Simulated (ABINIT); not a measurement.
# A GW run on AlN (F-43m) in ABINIT, with inputs changed, part 2 of 2

Aim: change inputs of a GW run on AlN (F-43m) and see what moves.

ABINIT 10.8.3.22 (patched build); LDA and many-body steps on it, plane waves. Known limits of the many-body steps: not at the basis limit; coarse k mesh.

So far. Step 5 (No symmetry in the self-energy): Against G0W0 in ABINIT (4×4×4 mesh, 16 bands, screening to 108.8 eV, Godby-Needs plasmon pole), the gap moves by −0.001 eV. Step 6 (Broadening of the poles): Against G0W0 in ABINIT (4×4×4 mesh, 16 bands, screening to 108.8 eV, Godby-Needs plasmon pole), the gap moves by +0.000 eV.

### 7. Exchange cutoff

Level of this step: G0W0 on LDA, plane waves, norm-conserving pseudopotentials (ABINIT).

File run.abi:

```
acell 3*1.0 Angstrom
rprim 
  -0.000000000000 2.183993559600 2.183993559600
  2.183993559600 -0.000000000000 2.183993559600
  2.183993559600 2.183993559600 -0.000000000000
ntypat 2
znucl 13 7
natom 2
typat 1 2
xred 
  0.000000000000 0.000000000000 0.000000000000
  0.750000000000 0.750000000000 0.750000000000
pp_dirpath "pseudos"
pseudos "Al.upf, N.upf"
ecut 36
ngkpt 4 4 4
nshiftk 1
shiftk 0 0 0
kptopt 1
chksymbreak 0
istwfk *1
occopt 1
irdwfk 1
optdriver 4
nband 16
gwcalctyp 0
ecutsigx 10.8
symsigma 1
nkptgw 2
kptgw 
  0.0000000000 0.0000000000 0.0000000000
  0.5000000000 0.5000000000 0.0000000000
bdgw 
  2 8
  3 6
ecuteps 4
irdscr 1
ppmodel 1
indata_prefix "in"
outdata_prefix "out"
tmpdata_prefix "tmp"
```

Started as:

```bash
$ abinit run.abi > log
```

The log of the run:

```text
.Version 10.8.3.22 of ABINIT. v10.8.2 released Aug 2026.

 Symmetries : space group F-4 3 m (#216); Bravais cF (face-center cubic)
[... echo of the input left out ...]
== DATASET  1 ==================================================================
-   mpi_nproc: 1, omp_nthreads: -1 (-1 if OMP is not activated)

--- !DatasetInfo
iteration_state: {dtset: 1, }
dimensions: {natom: 2, nkpt: 8, mband: 16, nsppol: 1, nspinor: 1, nspden: 1, mpw: 1475, }
cutoff_energies: {ecut:  36.0, pawecutdg:  -1.0, }
electrons: {nelect:   8.00000000E+00, charge:   0.00000000E+00, occopt:   1.00000000E+00, tsmear:   1.00000000E-02, }

 SIGMA: Calculation of the GW corrections

 Based on a program developped by R.W. Godby, V. Olevano, G. Onida, and L. Reining.
 Incorporated in ABINIT by V. Olevano, G.-M. Rignanese, and M. Torrent.
.Using double precision arithmetic ; gwpc =  8

[... cell and pseudopotentials left out ...]
--------------------------------------------------------------------------------

 ==== K-mesh for the wavefunctions ====
 Number of points in the irreducible wedge :     8
[... list of points left out ...]
 Together with 24 symmetry operations and time-reversal symmetry
 yields    64 points in the full Brillouin Zone.

 ==== Q-mesh for screening function ====
 Number of points in the irreducible wedge :     8
[... list of points left out ...]
 Together with 24 symmetry operations and time-reversal symmetry
 yields    64 points in the full Brillouin Zone.

 vcoul_init : cutoff-mode = AUXILIARY_FUNCTION
 q-points for optical limit:   1
     1)      0.000010    0.000020    0.000030
 setmesh: FFT mesh size selected  =    25x   25x   25
          total number of points  =        15625

 Number of electrons calculated from density =    8.0000; Expected =    8.0000
[...]
number of omega for Sigma on real axis              0
 max omega for Sigma on real axis  [eV]           0.00
 zcut for avoiding poles [eV]                     0.10

 EPSILON^-1 parameters (SCR file):
 dimension of the eps^-1 matrix on file             59
 dimension of the eps^-1 matrix used                59
 number of plane-waves for wavefunctions          1459
 number of bands                                    16
 number of q-points in IBZ                           8
 number of frequencies                               2
 number of real frequencies                          1
 number of imag frequencies                          1

 matrix elements of self-energy operator (all in [eV])

 Perturbative Calculation

--- !SelfEnergy_ee
iteration_state: {dtset: 1, }
kpoint     : [   0.000,    0.000,    0.000, ]
spin       : 1
KS_gap     :    4.243
QP_gap     :    5.539
Delta_QP_KS:    1.296
data: !SigmaeeData |
     Band     E0 <VxcDFT>   SigX SigC(E0)      Z dSigC/dE  Sig(E)    E-E0       E
        2   5.508 -16.802 -20.853   3.940   0.791  -0.264 -16.889  -0.087   5.421
        3   5.508 -16.802 -20.853   3.940   0.791  -0.264 -16.889  -0.087   5.421
        4   5.508 -16.802 -20.853   3.940   0.791  -0.264 -16.889  -0.087   5.421
[...]
--- !SelfEnergy_ee
iteration_state: {dtset: 1, }
kpoint     : [   0.500,    0.500,    0.000, ]
spin       : 1
KS_gap     :    5.055
QP_gap     :    6.539
Delta_QP_KS:    1.484
data: !SigmaeeData |
     Band     E0 <VxcDFT>   SigX SigC(E0)      Z dSigC/dE  Sig(E)    E-E0       E
[...]
5   8.767  -9.484  -4.907  -3.326   0.837  -0.195  -8.437   1.048   9.815
        6  13.952  -9.773  -4.344  -3.671   0.842  -0.188  -8.294   1.479  15.431

== END DATASET(S) ==============================================================
================================================================================

 -outvars: echo values of variables after computation  --------
           etotal      0.0000000000E+00
            nband          16
             nkpt           8
          spgroup         216
 [... the other variables as echoed above ...]

 Calculation completed.
```

Run time: 1.9 s. Hardware: 1 MPI rank of Arm Neoverse V2, shared host; peak memory 0.09 GiB.

Numbers from this step:

```yaml
g0w0_gap_on_the_points_computed: 4.394 eV
starting_gap_on_the_mesh: 3.259 eV
k_of_the_valence_top: 0, 0, 0
k_of_the_conduction_bottom: 0.5, 0.5, 0
z_at_the_valence_top: 0.791
z_at_the_conduction_bottom: 0.837
least_direct_g0w0_gap_on_the_computed_points: 5.54 eV
```

### 8. Smaller part of the screening matrix

Edit run.abi of step 7 so:

```diff
@@ -26,3 +26,3 @@
 gwcalctyp 0
-ecutsigx 10.8
+ecutsigx 36
 symsigma 1
@@ -35,3 +35,3 @@
   3 6
-ecuteps 4
+ecuteps 1
 irdscr 1
```

Started as:

```bash
$ abinit run.abi > log
```

The log of the run:

```text
.Version 10.8.3.22 of ABINIT. v10.8.2 released Aug 2026.

 Symmetries : space group F-4 3 m (#216); Bravais cF (face-center cubic)
[... echo of the input left out ...]
== DATASET  1 ==================================================================
-   mpi_nproc: 1, omp_nthreads: -1 (-1 if OMP is not activated)

--- !DatasetInfo
iteration_state: {dtset: 1, }
dimensions: {natom: 2, nkpt: 8, mband: 16, nsppol: 1, nspinor: 1, nspden: 1, mpw: 1475, }
cutoff_energies: {ecut:  36.0, pawecutdg:  -1.0, }
electrons: {nelect:   8.00000000E+00, charge:   0.00000000E+00, occopt:   1.00000000E+00, tsmear:   1.00000000E-02, }

 SIGMA: Calculation of the GW corrections

 Based on a program developped by R.W. Godby, V. Olevano, G. Onida, and L. Reining.
 Incorporated in ABINIT by V. Olevano, G.-M. Rignanese, and M. Torrent.
.Using double precision arithmetic ; gwpc =  8

[... cell and pseudopotentials left out ...]
--------------------------------------------------------------------------------

 ==== K-mesh for the wavefunctions ====
 Number of points in the irreducible wedge :     8
[... list of points left out ...]
 Together with 24 symmetry operations and time-reversal symmetry
 yields    64 points in the full Brillouin Zone.

 ==== Q-mesh for screening function ====
 Number of points in the irreducible wedge :     8
[... list of points left out ...]
 Together with 24 symmetry operations and time-reversal symmetry
 yields    64 points in the full Brillouin Zone.

 vcoul_init : cutoff-mode = AUXILIARY_FUNCTION
 q-points for optical limit:   1
     1)      0.000010    0.000020    0.000030
 setmesh: FFT mesh size selected  =    32x   32x   32
          total number of points  =        32768

 Number of electrons calculated from density =    8.0000; Expected =    8.0000
[...]
number of omega for Sigma on real axis              0
 max omega for Sigma on real axis  [eV]           0.00
 zcut for avoiding poles [eV]                     0.10

 EPSILON^-1 parameters (SCR file):
 dimension of the eps^-1 matrix on file             59
 dimension of the eps^-1 matrix used                 9
 number of plane-waves for wavefunctions          1459
 number of bands                                    16
 number of q-points in IBZ                           8
 number of frequencies                               2
 number of real frequencies                          1
 number of imag frequencies                          1

 matrix elements of self-energy operator (all in [eV])

 Perturbative Calculation

--- !SelfEnergy_ee
iteration_state: {dtset: 1, }
kpoint     : [   0.000,    0.000,    0.000, ]
spin       : 1
KS_gap     :    4.243
QP_gap     :    5.875
Delta_QP_KS:    1.632
data: !SigmaeeData |
     Band     E0 <VxcDFT>   SigX SigC(E0)      Z dSigC/dE  Sig(E)    E-E0       E
        2   5.508 -16.802 -20.973   3.502   0.828  -0.207 -17.356  -0.554   4.954
        3   5.508 -16.802 -20.973   3.502   0.828  -0.207 -17.356  -0.554   4.954
        4   5.508 -16.802 -20.973   3.502   0.828  -0.207 -17.356  -0.554   4.954
[...]
--- !SelfEnergy_ee
iteration_state: {dtset: 1, }
kpoint     : [   0.500,    0.500,    0.000, ]
spin       : 1
KS_gap     :    5.055
QP_gap     :    7.058
Delta_QP_KS:    2.004
data: !SigmaeeData |
     Band     E0 <VxcDFT>   SigX SigC(E0)      Z dSigC/dE  Sig(E)    E-E0       E
[...]
5   8.767  -9.484  -4.910  -3.229   0.846  -0.182  -8.346   1.138   9.905
        6  13.952  -9.773  -4.345  -3.604   0.848  -0.179  -8.225   1.548  15.500

== END DATASET(S) ==============================================================
================================================================================

 -outvars: echo values of variables after computation  --------
           etotal      0.0000000000E+00
            nband          16
             nkpt           8
          spgroup         216
 [... the other variables as echoed above ...]

 Calculation completed.
```

Elapsed: 1.6 s, on 1 MPI rank; peak memory 0.09 GiB.

Numbers from this step:

| Quantity | Value |
| --- | --- |
| G0W0 gap on the points computed | 4.951 eV |
| starting gap on the mesh | 3.259 eV |
| k of the valence top | 0, 0, 0 |
| k of the conduction bottom | 0.5, 0.5, 0 |
| Z at the valence top | 0.828 |
| Z at the conduction bottom | 0.846 |
| least direct G0W0 gap on the computed points | 5.875 eV |

### 9. Another k mesh than the file's

Edit run.abi of step 8 so:

```diff
@@ -15,3 +15,3 @@
 ecut 36
-ngkpt 4 4 4
+ngkpt 5 5 5
 nshiftk 1
@@ -35,3 +35,3 @@
   3 6
-ecuteps 1
+ecuteps 4
 irdscr 1
```

Started as:

```bash
$ abinit run.abi > log
```

The log of the run:

```text
.Version 10.8.3.22 of ABINIT. v10.8.2 released Aug 2026.

 Symmetries : space group F-4 3 m (#216); Bravais cF (face-center cubic)
================================================================================
 Values of the parameters that define the memory need of the present run
     intxc =       0    ionmov =       0      iscf =       7    lmnmax =       6
     lnmax =       6     mgfft =      32  mpssoang =       3    mqgrid =    3001
     natom =       2  nloc_mem =       1    nspden =       1   nspinor =       1
    nsppol =       1      nsym =      24    n1xccc =    2501    ntypat =       2
    occopt =       1   xclevel =       1
-    mband =          16        mffmem =           1         mkmem =          10
       mpw =        1467          nfft =       32768          nkpt =          10
================================================================================
  Rough estimation (10% accuracy) of disk space for files :
================================================================================

--------------------------------------------------------------------------------
------------- Echo of variables that govern the present computation ------------
--------------------------------------------------------------------------------
 -outvars: echo values of preprocessed input variables --------
            acell      1.8897261259E+00  1.8897261259E+00  1.8897261259E+00 Bohr

             bdgw           2       8       3       6
      chksymbreak           0
             ecut      3.60000000E+01 Hartree
          ecuteps      4.00000000E+00 Hartree
         ecutsigx      3.60000000E+01 Hartree
          ecutwfn      3.60000000E+01 Hartree
-          fftalg         112
           irdscr           1
           irdwfk           1

[...]
SIGMA: Calculation of the GW corrections

 Based on a program developped by R.W. Godby, V. Olevano, G. Onida, and L. Reining.
 Incorporated in ABINIT by V. Olevano, G.-M. Rignanese, and M. Torrent.
.Using double precision arithmetic ; gwpc =  8

 Real(R)+Recip(G) space primitive vectors, cartesian coordinates (Bohr,Bohr^-1):
 R(1)=  0.0000000  4.1271497  4.1271497  G(1)= -0.1211490  0.1211490  0.1211490
 R(2)=  4.1271497  0.0000000  4.1271497  G(2)=  0.1211490 -0.1211490  0.1211490
 R(3)=  4.1271497  4.1271497  0.0000000  G(3)=  0.1211490  0.1211490 -0.1211490
 Unit cell volume ucvol=  1.4059849E+02 bohr^3
 Angles (23,13,12)=  6.00000000E+01  6.00000000E+01  6.00000000E+01 degrees

--- Pseudopotential description ------------------------------------------------
- Al Generated using ONCVPSP code by D. R. Hamann
- 13.00000   3.00000  180309                  znucl, zion, pspdat
12 -1012 2 -1 1854                            pspcod,pspxc,lmax,lloc,mmax
     nproj     2     2     2
  pspatm : epsatm=    0.57439143
         --- l  ekb(1:nproj) -->
[...]
pspatm: atomic psp has been read  and splines computed

- N Generated using ONCVPSP code by D. R. Hamann
-  7.00000   5.00000  180309                  znucl, zion, pspdat
12 -1012 1 -1 1058                            pspcod,pspxc,lmax,lloc,mmax
     nproj     2     2     0
  pspatm : epsatm=    5.30777321
         --- l  ekb(1:nproj) -->
             0    7.408032    0.617798
             1   -4.361519   -1.032581
 pspatm: atomic psp has been read  and splines computed

   4.70573171E+01                                ecore*ucvol(ha*bohr**3)
--------------------------------------------------------------------------------

--- !ERROR
message: |
    Cannot continue, basic dimensions/parameters reported in the header do not agree with input file.
    Check consistency between the content of the WFK external file and the input file.

--- from the log ---
Cannot continue, basic dimensions/parameters reported in the header do not agree with input file.
    Check consistency between the content of the WFK external file and the input file.
```

Run time: 1.1 s. Hardware: 1 MPI rank; peak memory 0.05 GiB.

The run stopped with an error after 1.1 s.

The program's words: Cannot continue, basic dimensions/parameters reported in the header do not agree with input file. Check consistency between the content of the WFK external file and the input file.

The fault put into this input: another k mesh than the file's.

### 10. Contour deformation on a plasmon-pole file

Edit run.abi of step 9 so:

```diff
@@ -15,3 +15,3 @@
 ecut 36
-ngkpt 5 5 5
+ngkpt 4 4 4
 nshiftk 1
@@ -25,3 +25,3 @@
 nband 16
-gwcalctyp 0
+gwcalctyp 2
 ecutsigx 36
@@ -37,3 +37,2 @@
 irdscr 1
-ppmodel 1
 indata_prefix "in"
```

Started as:

```bash
$ abinit run.abi > log
```

The log of the run:

```text
.Version 10.8.3.22 of ABINIT. v10.8.2 released Aug 2026.

 Symmetries : space group F-4 3 m (#216); Bravais cF (face-center cubic)
================================================================================
 Values of the parameters that define the memory need of the present run
     intxc =       0    ionmov =       0      iscf =       7    lmnmax =       6
     lnmax =       6     mgfft =      32  mpssoang =       3    mqgrid =    3001
     natom =       2  nloc_mem =       1    nspden =       1   nspinor =       1
    nsppol =       1      nsym =      24    n1xccc =    2501    ntypat =       2
    occopt =       1   xclevel =       1
-    mband =          16        mffmem =           1         mkmem =           8
       mpw =        1475          nfft =       32768          nkpt =           8
================================================================================
  Rough estimation (10% accuracy) of disk space for files :
================================================================================

--------------------------------------------------------------------------------
------------- Echo of variables that govern the present computation ------------
--------------------------------------------------------------------------------
 -outvars: echo values of preprocessed input variables --------
            acell      1.8897261259E+00  1.8897261259E+00  1.8897261259E+00 Bohr

             bdgw           2       8       3       6
      chksymbreak           0
             ecut      3.60000000E+01 Hartree
          ecuteps      4.00000000E+00 Hartree
         ecutsigx      3.60000000E+01 Hartree
          ecutwfn      3.60000000E+01 Hartree
-          fftalg         112
        gwcalctyp           2
           irdscr           1
[...]
1)      0.000010    0.000020    0.000030
 setmesh: FFT mesh size selected  =    32x   32x   32
          total number of points  =        32768

 Number of electrons calculated from density =    8.0000; Expected =    8.0000
 average of density, n =  0.056900
 r_s =    1.6129
 omega_plasma =   23.0097 [eV]

 === KS Band Gaps ===
  >>>> For spin  1
   Minimum direct gap =   4.2434 [eV], located at k-point      :   0.0000  0.0000  0.0000
   Fundamental gap    =   3.2588 [eV], Top of valence bands at :   0.0000  0.0000  0.0000
                                       Bottom of conduction at :   0.5000  0.5000  0.0000
 SIGMA fundamental parameters:
 CONTOUR DEFORMATION
 number of plane-waves for SigmaX                 1459
 number of plane-waves for SigmaC and W             59
 number of plane-waves for wavefunctions          1459
 number of bands                                    16
 number of independent spin polarizations            1
 number of spinorial components                      1
 number of k-points in IBZ                           8
 number of q-points in IBZ                           8
 number of symmetry operations                      24
 number of k-points in BZ                           64
 number of q-points in BZ                           64
 number of frequencies for dSigma/dE                 9
 frequency step for dSigma/dE [eV]                0.25
 number of omega for Sigma on real axis              0
 max omega for Sigma on real axis  [eV]           0.00
 zcut for avoiding poles [eV]                     0.10

 EPSILON^-1 parameters (SCR file):
 dimension of the eps^-1 matrix on file             59
 dimension of the eps^-1 matrix used                59
 number of plane-waves for wavefunctions          1459
 number of bands                                    16
 number of q-points in IBZ                           8
 number of frequencies                               2
 number of real frequencies                          1
 number of imag frequencies                          1

 matrix elements of self-energy operator (all in [eV])

 Perturbative Calculation

--- !ERROR
message: |
    Fatal error

--- from the log ---
Fatal error
```

The job ended after 1.5 s (1 MPI rank; peak memory 0.09 GiB).

The run stopped with an error after 1.5 s.

The fault put into this input: contour deformation on a plasmon-pole file.

### 11. Side by side

Times are wall times on 1 MPI rank of Arm Neoverse V2, shared host, good to a factor of about two. A run's time includes the screening step that it read.

| run | mesh | bands | screening cutoff (eV) | DFT gap (eV) | gap on the mesh (eV) | direct (eV) | ε∞ used | time |
| --- | --- | --- | --- | --- | --- | --- | --- | --- |
| base | 4×4×4 | 16 | 108.8 | 3.259 | 4.486 | 5.619 | 4.97 | 4.5 s |
| fewer bands in the self-energy | 4×4×4 | 14 | 108.8 | 3.259 | 4.471 | 5.609 | 4.97 | 4.5 s |
| no symmetry in the self-energy | 4×4×4 | 16 | 108.8 | 3.259 | 4.485 | 5.618 | 4.97 | 7.4 s |
| broadening of the poles | 4×4×4 | 16 | 108.8 | 3.259 | 4.486 | 5.619 | 4.97 | 4.5 s |
| exchange cutoff | 4×4×4 | 16 | 108.8 | 3.259 | 4.394 | 5.540 | 4.97 | 4.4 s |
| smaller part of the screening matrix | 4×4×4 | 16 | 27.2 | 3.259 | 4.951 | 5.875 | 4.97 | 4.2 s |

### 12. What came out

* base: 4.486 eV
* fewer bands in the self-energy: 4.471 eV
* no symmetry in the self-energy: 4.485 eV
* broadening of the poles: 4.486 eV
* exchange cutoff: 4.394 eV
* smaller part of the screening matrix: 4.951 eV
* known limits: not at the basis limit; coarse k mesh

Fewer bands in the self-energy: −0.015 eV against base (keys changed: nband). No symmetry in the self-energy: −0.001 eV against base (keys changed: symsigma). Broadening of the poles: no change against base (keys changed: zcut). Exchange cutoff: −0.092 eV against base (keys changed: ecutsigx). Smaller part of the screening matrix: +0.465 eV against base (keys changed: ecuteps). Bands and cutoff are finite, so the gap is not at the basis limit. The miss can reach some tenths of an eV and take either sign; the mesh is an error of its own. In the G0W0 runs levels were corrected at 2 k points alone, so a gap called «on the mesh» is the least over those, and an edge elsewhere would be missed. The 4×4×4 mesh is coarse for this cell, which bears on the long-range parts of exchange and screening.

[Paths, hosts, dates, memory and timing lines, banners, echoed tables and standing remarks are left out of the program output.]

[Logs are printed without paths, hosts, clocks, repeated set-up lines and the standing remarks that a program may print on its own settings, such as how far it seeks lower states.]

[Runs of the session that timed out or met a known fault of the program may be left out.]

[Hosts, paths, dates, database ids (printed as entryN), source tags and the programs' standing remarks are cut or masked in the printed files.]

[G0W0 gaps are taken among the corrected bands and points alone; a level outside them can change the order at an edge.]

[Where the unnamed code stands beside ABINIT at settings called matched, ABINIT's density can come from a denser mesh and the files from another edition; pairs whose starting gaps differed by over 0.03 eV were left out, so agreement reads better than it is.]
